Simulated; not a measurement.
System: ZrCoF6, space group R-3.

The structure is trigonal, space group R-3 (No. 148). Conventional cell: a = 5.466 Å, b = 5.466 Å, c = 13.982 Å, α = 90.00°, β = 90.00°, γ = 120.00°. Zr has 6 F at 2.01 Å nearest. Nearest to Co lie 6 F at 2.02 Å. Nearest to F lie 1 Zr at 2.01 Å and 1 Co at 2.02 Å. Farther neighbours and most contacts between anions are not listed.

```xyz
16
Lattice="5.4660 3.1558 9.3213 0.0000 3.1558 9.3213 2.7330 -1.5779 9.3213" Properties=species:S:1:pos:R:3 pbc="T T T"
Zr    5.4660    3.1558   16.3123
Zr    2.7330    1.5779   11.6517
Co    0.0000    0.0000    0.0000
Co    2.7330    1.5779    4.6607
F     5.0151    1.5763   15.1565
F     2.2821   -0.0016   10.4958
F     1.5933    0.3992    5.8352
F     4.3263    1.9771   10.4958
F     4.3236    4.3361   15.1565
F     1.5906    2.7582   10.4958
F     5.9169    4.7353   17.4682
F     3.1839    3.1574   12.8075
F     3.8727    2.7566   17.4682
F     6.6057    4.3345   22.1288
F     6.6084    1.9755   17.4682
F     3.8754    0.3976   12.8075
```

Method: PBE with U = 2.8 eV on Co d; plane-wave spin-polarised DFT, collinear, default PAW files, self-consistent single point. Settings: cutoff 420 eV, 3×6×6 k-mesh, Fermi-Dirac occupations, smearing width 0.02 eV, search for lower states off, initial order antiferro q=(1/2,1/2,1/2) +-, supercell matrix ([2, 0, 0], [1, 1, 0], [1, 0, 1]), start orbitals matrices of the lowest run so far, PAW set soft 2, starting moments on Co, summing to 0 μB. Functional: PBE with U = 2.8 eV on Co d. The cell is a database entry; whether it is the phase that this substance takes at low temperature was not checked, so the results belong to this structure alone. The program's own search for lower states was off in the run that this rests on.

Give the site moment at this level of theory.

Opposed moments of equal size cancel, so the cell has no net moment. Symmetry leaves 3 kinds of site among the 16 atoms, and equivalent atoms carry values of equal size. Of the site moment by atom, the largest in size is 2.61 μB, on Co3.

Site moment by atom:

| atom | site moment (μB) |
| --- | --- |
| Zr1 | 0.00 |
| Zr2 | 0.00 |
| Co3 | 2.61 |
| Co4 | -2.61 |
| F5 | -0.03 |
| F6 | 0.03 |
| F7 | -0.03 |
| F8 | 0.03 |
| F9 | -0.03 |
| F10 | 0.03 |
| F11 | 0.03 |
| F12 | -0.03 |
| F13 | 0.03 |
| F14 | -0.03 |
| F15 | 0.03 |
| F16 | -0.03 |

Measured cost: 11 s on 4 threads of Arm Neoverse V2, shared host (SCF, PBE+U, spin-polarised, ZrCoF6, 16 atoms, k-mesh 3×6×6, cutoff 420 eV).

[Logs and program files are shortened in this print: banners, set-up blocks, solver, clock and traceback lines can be left out without a mark of their own.]

[Logs are printed without paths, hosts, clocks, repeated set-up lines and the standing remarks that a program may print on its own settings, such as how far it seeks lower states.]

[Hosts, paths, dates, database ids (printed as entryN), source tags and the programs' standing remarks are cut or masked in the printed files.]

[Where a cell is said to come from a database of computed structures, the database is the Materials Project.]
